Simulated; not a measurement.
# MgTe (F-43m): birefringence under uniaxial strain

Cubic MgTe (F-43m) is strained along the cube axis z = [001] with x and y held fixed, and the static electronic response is computed along x and z.

Cell: a, b, c = 4.571, 4.571, 4.571 Å (primitive vectors), 2 atoms.

Method: PBE, independent particles, k-mesh 6×6×6 with interpolation inside its cells, Gaussian parameter 0.1 eV.

Launch of the response step: `dft run input.yaml --threads 4 --pin off --max-ram 8192MiB --backend cpu --events-out ev --progress --plain --runs-dir out`. The series took 2.4 min in all, on 4 threads of AMD EPYC (Zen 3), with other jobs on the host.

| strain along z (%) | ε∞ along x | ε∞ along z | ε_z − ε_x |
| --- | --- | --- | --- |
| -2.0 | 6.0786 | 6.0262 | -0.0524 |
| -1.0 | ? | ? | ? |
| +0.0 | 6.0526 | 6.0526 | +0.0000 |
| +1.0 | 6.0426 | 6.0701 | +0.0275 |
| +2.0 | 6.0346 | 6.0904 | +0.0559 |
| +3.0 | 6.0284 | 6.1137 | +0.0853 |

To first order the splitting is linear in the strain, ε_z − ε_x = −ε² (p₁₁ − p₁₂) · strain.

Working, on the rows shown:

| x = strain | y = ε_z − ε_x |
| --- | --- |
| -0.02 | -0.0524 |
| 0 | 0 |
| 0.01 | 0.0275 |
| 0.02 | 0.0559 |
| 0.03 | 0.0853 |

Means: x̄ = 0.008, ȳ = 0.02326. Σ(x − x̄)(y − ȳ) = 0.00407, Σ(x − x̄)² = 0.00148. Slope = 0.00407 / 0.00148 = 2.75; intercept = ȳ − slope · x̄ = 0.0012622. The line misses the rows shown by at most 0.0015.

Task: Predict the last column of the withheld row from the fit.

Result: At x = -0.01 the line gives y = -0.026235. The run gave -0.0267, so the interpolation is off by 0.00046, 0.3 % of the range in the table.

Between the rows on either side of x = 0 the slope is (0.0275 − -0.0267) / (0.01 − (-0.01)) = 2.71. So p₁₁ − p₁₂ = −2.71 / 6.05² = -0.074, and 1 % of strain gives n_z − n_x = +0.0055. These are long-wavelength values at fixed fractional positions; over small gaps they hang strongly on the gap. Excitons are left out and so are local fields; PBE gaps are as a rule too small. Spin-orbit coupling is left out.
